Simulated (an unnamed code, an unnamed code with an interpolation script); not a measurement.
**Settings in Wannier-interpolated G0W0: Cs2GeF6 (Fm-3m)**

Aim: vary the Wannier model and the GW settings for Cs2GeF6 (Fm-3m) and see what the interpolated bands lose.

Main program and level: unnamed code; maximally localised Wannier functions, LDA, plane waves, PAW; PAW set soft_1.

The database entry behind the starting cell is an old determination (1927), so it need not match the best structure at ambient conditions.

### 1. The structure

It takes space group Fm-3m (No. 225, cubic). The conventional cell has a = 8.990 Å, b = 8.990 Å, c = 8.990 Å, α = 90.00°, β = 90.00°, γ = 90.00°. Nearest to Cs lie 12 F at 3.21 Å. Ge has 6 F at 1.80 Å nearest. F has 1 Ge at 1.80 Å and 4 Cs at 3.21 Å nearest. Farther neighbours and most contacts between anions are not listed.

The cell and positions come from the Crystallography Open Database and are kept as given unless a step says otherwise. Spin-orbit coupling is left out unless a step names it.

### 2. Wannier model on 8×8×8

Localised functions give a small Hamiltonian that interpolates between mesh points at no cost.

input.yaml reads:

```yaml
crystal:
  lattice:
    - [0.0, 4.495, 4.495]
    - [4.495, 0.0, 4.495]
    - [4.495, 4.495, 0.0]
  atoms:
    - { symbol: Cs, position: [0.25, 0.25, 0.25] }
    - { symbol: Cs, position: [0.75, 0.75, 0.75] }
    - { symbol: Ge, position: [0.0, 0.0, 0.0] }
    - { symbol: F, position: [0.8, 0.2, 0.2] }
    - { symbol: F, position: [0.2, 0.8, 0.2] }
    - { symbol: F, position: [0.2, 0.8, 0.8] }
    - { symbol: F, position: [0.8, 0.2, 0.8] }
    - { symbol: F, position: [0.2, 0.2, 0.8] }
    - { symbol: F, position: [0.8, 0.8, 0.2] }
kpoints:
  mp_grid: { grid: [4, 4, 4] }
hamiltonian:
  xc: lda
  pseudopotentials: { kind: paw, paw: { folder: soft_1 }, xc_functional: pbe }
scf:
  occupations: { method: fixed }
  n_extra_bands: 96
output:
  wannier:
    kmesh: [8, 8, 8]
    projections:
      - { species: Cs, l: s, shell: 6 }
      - { species: Cs, l: p, shell: 5 }
      - { species: F, l: p, shell: 2 }
      - { species: Ge, l: s, shell: 4 }
    minimise: true
    write_hr: true
    seedname: w
    conv_tol: 1.0e-06
    max_iter: 20000
    stability_check: false
    disentanglement:
      window: [-4.08, 15.14]
      frozen_window: [-4.08, 9.01]
      conv_tol: 1.0e-08
```

Command:

```console
$ dft run input.yaml --threads 2 --pin off --max-ram 92160MiB --backend cuda --events-out ev --progress --plain --runs-dir out --devices 1 --max-vram 13GiB
```

Numbers of over 12 decimals in the logs are rounded to 6 here.

The log of the run:

```text
scf.n_extra_bands = 96 over 37 filled bands (N_el = 74.0): the run solves 133 bands
GPUs: using 1 of 1 available (devices: 1).
Engine: dft, x86_64-unknown-linux-gnu
Pseudopotentials: kind: paw
Pseudopotential: Cs, paw, valence charge 9, recommended cutoff 420 eV (normal), soft_1/Cs.paw
Pseudopotential: Ge, paw, valence charge 14, recommended cutoff 420 eV (normal), soft_1/Ge.paw
Pseudopotential: F, paw, valence charge 7, recommended cutoff 420 eV (normal), soft_1/F.paw
Functional definition: SPW92
  exchange = slater_x
  correlation = pw_c
device memory: the entry about to start is reckoned to put 3.4 GiB on a device that reports 37.2 GiB free (of which the cap on the GPU budget leaves the run 13.0 GiB)
GPU FFT provider: cuFFT
GPU libraries: cuBLAS 13.8.2, cuFFT 12.4.0, cuSOLVER 12.3.4
Crystal: 9 atoms, lattice volume = 181.643 Å³
Basis set: ecut = 420 eV, 3527 PW (Γ)
Bands: 133, of which v1, the nominal top of the filled ones, is band 37 counted from 1 (36 counted from 0)
Symmetry: 48 space group operations
Space group: Fm-3m (ITA 225), of the structure as read, at distance tolerance 5.7e-5 Å
k-points: 8 of 64
Non-local potential: Cs, projectors of the file, l = 0: 3, l = 1: 2, l = 2: 2, l = 3: 2
Non-local potential: Ge, projectors of the file, l = 0: 2, l = 1: 2, l = 2: 3, l = 3: 1
Non-local potential: F, projectors of the file, l = 0: 2, l = 1: 2, l = 2: 1
PAW form: soft (Blöchl's): semilocal exchange-correlation on the pseudo side does not see the compensation charge
PAW frozen core: Cs, regenerated for the run's functional, and the local potential with it (the file was generated under x = pbe(κ = 0.804, μ = 0.219515), c = pbe(β = 0.066725))
PAW frozen core: Ge, regenerated for the run's functional, and the local potential with it (the file was generated under x = pbe(κ = 0.804, μ = 0.219515), c = pbe(β = 0.066725))
PAW frozen core: F, regenerated for the run's functional, and the local potential with it (the file was generated under x = pbe(κ = 0.804, μ = 0.219515), c = pbe(β = 0.066725))
PAW one-centre angular grid: Cs, 194 points (default); XC on 64 Gauss nodes
PAW one-centre angular grid: Ge, 590 points (default); XC on 64 Gauss nodes
PAW one-centre angular grid: F, 110 points (default); XC on 64 Gauss nodes
Initial density: superposition of atomic densities (chi_scale 0.1, normalization cell, long waves kept (reshape's long-wave potential 0.00 eV rms))
Initial wavefunctions: pseudopotential atomic-orbital guess
GPU buffer pool allocated for 91125 grid points (all kernels)
GPU transforms: local potential and band sums: pruned to the plane-wave sphere, on 45×45×45
Functional: x = slater, c = lda
[...]
SCF iter   6: F=—  HF=-19996.721153 eV  |F-HF|=—  |Δ(HF+E_count)|=   4.55e-5  Δρ=2.70e-4  dr2=1.12e-4  ethr=1.36e-6  ⟨swp⟩=2.0  Hψ=879  notcnv=0  defer=749
SCF iter   7: F=—  HF=-19996.721046 eV  |F-HF|=—  |Δ(HF+E_count)|=   1.06e-4  Δρ=4.64e-5  dr2=7.54e-6  ethr=1.52e-7  ⟨swp⟩=2.0  Hψ=648  notcnv=0  defer=724
SCF iter   8: F=—  HF=-19996.721430 eV  |F-HF|=—  |Δ(HF+E_count)|=   3.84e-4  Δρ=1.11e-5  dr2=3.07e-7  ethr=1.02e-8  ⟨swp⟩=2.0  Hψ=854  notcnv=0  defer=717
SCF iter   9: F=-19996.721431 eV  HF=-19996.721431 eV  |F-HF|=7.93e-9  |Δ(HF+E_count)|=   8.31e-7  Δρ=1.38e-6  dr2=2.90e-9  ethr=1.35e-10  ⟨swp⟩=14.5  Hψ=9553  notcnv=0
SCF 1 converged in 9 iterations: F = -19996.721431 eV  dr2 = 2.90e-9
[...]
device memory: the entry about to start is reckoned to put 4.1 GiB (of the 4.2 GiB reckoned in all, the device holds 0.1 GiB already) on a device that reports 37.0 GiB free (of which the cap on the GPU budget leaves the run 12.9 GiB)
NSCF: frozen V_eff on 8 k-points
[...]
device memory: the entry about to start is reckoned to put 3.0 GiB on a device that reports 37.1 GiB free (of which the cap on the GPU budget leaves the run 13.0 GiB)
NSCF: frozen V_eff on 32 k-points
the Wannier pass solved 32 of the 512 points of its mesh, and has the states at the others by symmetry: states obtained by the crystal's operations at points that were solved too leave a residual of 3.32e-13 eV (read by the count's bands and the next), within 5.56e-6 eV
SCF converged after 9 iterations
Free energy (F): -19996.721431 eV
Harris-Foulkes:  -19996.721431 eV  (|F-HF|=7.93e-9)
Internal energy: -19996.721431 eV  (E = F + TS)
E sigma→0 (E₀):  -19996.721431 eV
Fermi energy:    0.392729 eV
--- Per-component energies (eV) ---
  E_band       = -591.032052
  E_kinetic    = 1562.457372
  E_local      = -9046.352698  (includes V_loc(G=0)·N_el)
  E_nonlocal   = 818.252482
  E_hartree    = 3889.019585
  E_xc         = -878.020213
  E_vxc        = -925.366938  (∫ρ·V_xc dr)
  E_paw        = -12891.075147  (= ΣΔE_a)
  E_vpaw       = -778.066199  (= ΣTr[D̂ρ^β])
  E_aug_tail   = 0.004163  (compensation charges beyond the density's cutoff)
  E_ewald      = -3454.135931
  E_core_change = 3.128956  (= ΣΔE_core)
  E_smearing   = -0.000000  (= −TS)
  E_closure    = -0.000000  (closes the sum)
  Σ components = -19996.721431   (vs F -19996.721431, Δ=0.00e0)
--- Band table (eV; the first three rows and the last of 8) ---
  k-point 0: bands = [... 33 lower, -0.0794, 0.3927, 0.3927, 0.3927, 6.7056, 9.0616, 9.0616, 9.6668, ... 92 higher]
  k-point 1: bands = [... 33 lower, -0.0756, 0.3717, 0.3812, 0.3812, 7.2548, 9.4259, 9.4878, 9.4878, ... 92 higher]
  k-point 2: bands = [... 33 lower, -0.0480, 0.3495, 0.3656, 0.3656, 8.0292, 8.9996, 10.3190, 10.3190, ... 92 higher]
  k-point 7: bands = [... 33 lower, -0.1222, 0.3194, 0.3612, 0.3612, 8.3490, 9.5115, 9.7183, 9.7183, ... 92 higher]
Wannier search: line search 1 of at most 20000: gauge-dependent spread (as the search counts it) 6.3686477 Å², largest recent change 2.0e0 Å² against conv_tol 1.0e-6 Å², 0 stops escaped
Wannier search: line search 100 of at most 20000: gauge-dependent spread (as the search counts it) 3.6134140 Å², largest recent change 2.4e-4 Å² against conv_tol 1.0e-6 Å², 0 stops escaped
```

Run time: 34 s. Hardware: 1 × NVIDIA H100 80GB HBM3 (shared by 6 runs) with 2 threads of AMD EPYC 7R13 (Zen 3), shared host; peak memory 2.2 GiB.

This step gave:

```yaml
gauge_invariant_spread: 51.33 Å²
diagonal_spread: 0.01968 Å²
off_diagonal_spread: 3.591 Å²
total_spread: 54.94 Å²
least_projectability: 0.002478
localisation_steps: 184
disentanglement_steps: 181
r_m_s_interpolation_error: 0.001074 eV
r_m_s_error_near_the_gap: 0.001357 eV
```

Near the gap the model misses directly solved bands by 1.4 meV r.m.s. and by 30 meV at most in the window tested. This tests the starting bands, not the corrections carried with them.

### 3. Wannier model on 4×4×4

Changes to input.yaml since step 2:

```diff
@@ -25,3 +25,3 @@
   wannier:
-    kmesh: [8, 8, 8]
+    kmesh: [4, 4, 4]
     projections:
```

The log of the run:

```text
[...]
GPUs: using 1 of 1 available (devices: 1).
[...]
GPU FFT provider: cuFFT
GPU libraries: cuBLAS 13.8.2, cuFFT 12.4.0, cuSOLVER 12.3.4
Crystal: 9 atoms, lattice volume = 181.643 Å³
Basis set: ecut = 420 eV, 3527 PW (Γ)
Bands: 133, of which v1, the nominal top of the filled ones, is band 37 counted from 1 (36 counted from 0)
Symmetry: 48 space group operations
[...]
k-points: 8 of 64
[...]
GPU buffer pool allocated for 91125 grid points (all kernels)
[...]
SCF iter   1: F=—  HF=-20003.638233 eV  |F-HF|=—  |Δ(HF+E_count)|=         —  Δρ=1.14e-1  dr2=1.91e1  ethr=3.10e-3  ⟨swp⟩=4.1  Hψ=3829  notcnv=0  defer=737
[...]
SCF iter   9: F=-19996.721431 eV  HF=-19996.721431 eV  |F-HF|=7.93e-9  |Δ(HF+E_count)|=   8.31e-7  Δρ=1.38e-6  dr2=2.90e-9  ethr=1.35e-10  ⟨swp⟩=14.5  Hψ=9553  notcnv=0
SCF 1 converged in 9 iterations: F = -19996.721431 eV  dr2 = 2.90e-9
[...]
NSCF: frozen V_eff on 8 k-points
[...]
SCF converged after 9 iterations
Free energy (F): -19996.721431 eV
[...]
Internal energy: -19996.721431 eV  (E = F + TS)
E sigma→0 (E₀):  -19996.721431 eV
Fermi energy:    0.392729 eV
[...]
--- Band table (eV; the first three rows and the last of 8) ---
  k-point 0: bands = [... 33 lower, -0.0794, 0.3927, 0.3927, 0.3927, 6.7056, 9.0616, 9.0616, 9.6668, ... 92 higher]
  k-point 1: bands = [... 33 lower, -0.0756, 0.3717, 0.3812, 0.3812, 7.2548, 9.4259, 9.4878, 9.4878, ... 92 higher]
  k-point 2: bands = [... 33 lower, -0.0480, 0.3495, 0.3656, 0.3656, 8.0292, 8.9996, 10.3190, 10.3190, ... 92 higher]
  k-point 7: bands = [... 33 lower, -0.1222, 0.3194, 0.3612, 0.3612, 8.3490, 9.5115, 9.7183, 9.7183, ... 92 higher]
[...]
```

It took 9.2 s on 1 × NVIDIA H100 80GB HBM3 (shared by 6 runs) with 2 threads; peak memory 1.1 GiB.

This step gave:

```
gauge-invariant spread     : 46.63 Å²
diagonal spread            : 0.05170 Å²
off-diagonal spread        : 4.222 Å²
total spread               : 50.90 Å²
least projectability       : 0.002478
localisation steps         : 52
disentanglement steps      : 53
r.m.s. interpolation error : 0.004284 eV
r.m.s. error near the gap  : 0.005344 eV
```

Near the gap the model misses directly solved bands by 5.3 meV r.m.s. and by 83 meV at most in the window tested. This tests the starting bands, not the corrections carried with them.

Frozen up to 8.61 eV; above it the model need not follow the bands. The electronic bands at the labelled points (eV, zero at the valence-band top; v1 is the highest filled band, c1 the lowest empty one):

```
    point     v4     v3     v2     v1    c1    c2     c3     c4
        Γ  -0.47   0.00   0.00   0.00  6.31  9.66  12.44  14.01
  halfway  -0.46  -0.03  -0.03   0.00  7.02  9.57  10.51  11.71
        X  -0.43  -0.06  -0.06  -0.01  7.93  9.16  10.34  10.45
  halfway  -0.43  -0.06  -0.06  -0.01  7.94  9.29  10.35  10.44
        U  -0.45  -0.06  -0.06  -0.02  7.94  9.66  10.13  10.64
jump to K  -0.45  -0.06  -0.06  -0.02  7.94  9.66  10.13  10.64
  halfway  -0.49  -0.03  -0.02  -0.02  7.09  9.70  10.73  11.53
        Γ  -0.47   0.00   0.00   0.00  6.31  9.66  12.44  14.01
  halfway  -0.47  -0.02  -0.01  -0.01  6.86  9.65  10.85  12.02
        L  -0.44  -0.04  -0.03  -0.03  7.64  8.61  10.55  11.32
  halfway  -0.47  -0.05  -0.03  -0.03  7.80  9.57  10.31  10.83
        W  -0.52  -0.07  -0.03  -0.03  7.96  9.89   9.89  10.71
  halfway  -0.46  -0.07  -0.05  -0.01  7.94  9.39  10.30  10.49
        X  -0.43  -0.06  -0.06  -0.01  7.93  9.16  10.34  10.45
```

The same for Kohn-Sham, solved directly:

```
point     v4     v3     v2     v1    c1    c2    c3    c4
    Γ  -0.47   0.00   0.00   0.00  6.31  8.67  8.67  9.27
    X  -0.43  -0.06  -0.06  -0.01  7.93  8.89  8.95  9.30
    U  -0.45  -0.06  -0.06  -0.02  7.92  9.03  9.26  9.48
    K  -0.45  -0.06  -0.06  -0.02  7.92  9.03  9.26  9.48
    Γ  -0.47   0.00   0.00   0.00  6.31  8.67  8.67  9.27
    L  -0.44  -0.04  -0.03  -0.03  7.64  8.61  9.93  9.93
    W  -0.51  -0.07  -0.03  -0.03  7.96  9.12  9.33  9.33
    X  -0.43  -0.06  -0.06  -0.01  7.93  8.89  8.95  9.30
```

### 4. A faulty Wannier input

Changes to input.yaml since step 3:

```diff
@@ -39,3 +39,3 @@
       window: [-4.08, 15.14]
-      frozen_window: [-4.08, 9.01]
+      frozen_window: [-4.08, 14.64]
       conv_tol: 1.0e-08
```

The log of the run:

```text
scf.n_extra_bands = 96 over 37 filled bands (N_el = 74.0): the run solves 133 bands
GPUs: using 1 of 1 available (devices: 1).
Engine: dft, x86_64-unknown-linux-gnu
Pseudopotentials: kind: paw
Pseudopotential: Cs, paw, valence charge 9, recommended cutoff 420 eV (normal), soft_1/Cs.paw
Pseudopotential: Ge, paw, valence charge 14, recommended cutoff 420 eV (normal), soft_1/Ge.paw
Pseudopotential: F, paw, valence charge 7, recommended cutoff 420 eV (normal), soft_1/F.paw
Functional definition: SPW92
  exchange = slater_x
  correlation = pw_c
device memory: the entry about to start is reckoned to put 3.4 GiB on a device that reports 40.1 GiB free (of which the cap on the GPU budget leaves the run 13.0 GiB)
GPU FFT provider: cuFFT
GPU libraries: cuBLAS 13.8.2, cuFFT 12.4.0, cuSOLVER 12.3.4
Crystal: 9 atoms, lattice volume = 181.643 Å³
Basis set: ecut = 420 eV, 3527 PW (Γ)
Bands: 133, of which v1, the nominal top of the filled ones, is band 37 counted from 1 (36 counted from 0)
Symmetry: 48 space group operations
Space group: Fm-3m (ITA 225), of the structure as read, at distance tolerance 5.7e-5 Å
k-points: 8 of 64
Non-local potential: Cs, projectors of the file, l = 0: 3, l = 1: 2, l = 2: 2, l = 3: 2
Non-local potential: Ge, projectors of the file, l = 0: 2, l = 1: 2, l = 2: 3, l = 3: 1
Non-local potential: F, projectors of the file, l = 0: 2, l = 1: 2, l = 2: 1
PAW form: soft (Blöchl's): semilocal exchange-correlation on the pseudo side does not see the compensation charge
[...]
NSCF: frozen V_eff on 11 k-points
the Wannier pass solved 11 of the 64 points of its mesh, and has the states at the others by symmetry: states obtained by the crystal's operations at points that were solved too leave a residual of 3.37e-13 eV (read by the count's bands and the next), within 6.67e-6 eV
SCF converged after 9 iterations
Free energy (F): -19996.721431 eV
Harris-Foulkes:  -19996.721431 eV  (|F-HF|=7.93e-9)
Internal energy: -19996.721431 eV  (E = F + TS)
E sigma→0 (E₀):  -19996.721431 eV
Fermi energy:    0.392729 eV
--- Per-component energies (eV) ---
  E_band       = -591.032052
  E_kinetic    = 1562.457372
  E_local      = -9046.352698  (includes V_loc(G=0)·N_el)
  E_nonlocal   = 818.252482
  E_hartree    = 3889.019585
  E_xc         = -878.020213
  E_vxc        = -925.366938  (∫ρ·V_xc dr)
  E_paw        = -12891.075147  (= ΣΔE_a)
  E_vpaw       = -778.066199  (= ΣTr[D̂ρ^β])
  E_aug_tail   = 0.004163  (compensation charges beyond the density's cutoff)
  E_ewald      = -3454.135931
  E_core_change = 3.128956  (= ΣΔE_core)
  E_smearing   = -0.000000  (= −TS)
  E_closure    = -0.000000  (closes the sum)
  Σ components = -19996.721431   (vs F -19996.721431, Δ=0.00e0)
--- Band table (eV; the first three rows and the last of 8) ---
  k-point 0: bands = [... 33 lower, -0.0794, 0.3927, 0.3927, 0.3927, 6.7056, 9.0616, 9.0616, 9.6668, ... 92 higher]
  k-point 1: bands = [... 33 lower, -0.0756, 0.3717, 0.3812, 0.3812, 7.2548, 9.4259, 9.4878, 9.4878, ... 92 higher]
  k-point 2: bands = [... 33 lower, -0.0480, 0.3495, 0.3656, 0.3656, 8.0292, 8.9996, 10.3190, 10.3190, ... 92 higher]
  k-point 7: bands = [... 33 lower, -0.1222, 0.3194, 0.3612, 0.3612, 8.3490, 9.5115, 9.7183, 9.7183, ... 92 higher]
WARN: one of the run's output files is refused, and neither it nor the files that depend on it are written in full: <dir> frozen window holds 40 > num_wann = 27 bands at ik = 0 (ik counts from 0, the k-points of the .win, .mmn and .eig files from 1)
```

Wall time 9.2 s (1 × NVIDIA H100 80GB HBM3 (shared by 6 runs) with 2 threads); peak memory 1.1 GiB.

The run ended with an error after its SCF cycle had converged; no result of it is taken.

The fault put into this input: a frozen window with more states than functions.

### 5. G0W0: 4×4×4 mesh, 757 empty bands, screening to 150 eV, PAW set soft_1 files

Now the one-shot GW correction: screening in the RPA, then the self-energy of the levels asked for.

This step: G0W0 on LDA, plane waves, PAW; PAW set soft_1.

input.yaml, the sections that differ from step 4:

```yaml
scf:
  occupations: { method: fixed }
gw:
  n_empty_bands: 757
  ecut_chi: 150.0
  qp_bands: [v23, c2]
  screening: { model: contour_deformation }
# crystal, kpoints, hamiltonian: as in step 4
# output: removed
```

The log of the run:

```text
GPUs: using 1 of 1 available (devices: 1).
[...]
GPU FFT provider: cuFFT
GPU libraries: cuBLAS 13.8.2, cuFFT 12.4.0, cuSOLVER 12.3.4
Crystal: 9 atoms, lattice volume = 181.643 Å³
Basis set: ecut = 420 eV, 3527 PW (Γ)
Bands: 46, of which v1, the nominal top of the filled ones, is band 37 counted from 1 (36 counted from 0)
Symmetry: 48 space group operations
[...]
k-points: 8 of 64
[...]
0    22     -2.4966   -27.1939     4.0450   -20.9164  0.8046    -4.7857    -4.7290  root
[...]
7    36      0.3612   -31.8112     5.6428   -23.9705  0.7893    -1.8891    -1.8366  root
     7    37      0.3612   -31.8112     5.6428   -23.9705  0.7893    -1.8891    -1.8366  root
     7    38      8.3490   -16.0730    -3.5215   -22.3049  0.8414    11.1030    11.0593  root
     7    39      9.5115    -4.6214    -2.8581    -8.9249  0.8870    10.9682    10.9569  root
[key lines of the parts left out:]
SCF converged after 10 iterations
Free energy (F): -19996.721431 eV
Fermi energy:    0.392721 eV
```

Wall time 59 s (1 × NVIDIA H100 80GB HBM3 (shared by 6 runs) with 2 threads); peak memory 2.1 GiB; 90 s of CPU time.

The G0W0 gap on the mesh is 10.352 eV.

(Continued in part 2 of 2.)

[Paths, hosts, dates, memory and timing lines, banners, echoed tables and standing remarks are left out of the program output.]

[Logs are printed without paths, hosts, clocks, repeated set-up lines and the standing remarks that a program may print on its own settings, such as how far it seeks lower states.]

[Runs of the session that timed out or met a known fault of the program may be left out.]

[Hosts, paths, dates, database ids (printed as entryN), source tags and the programs' standing remarks are cut or masked in the printed files.]
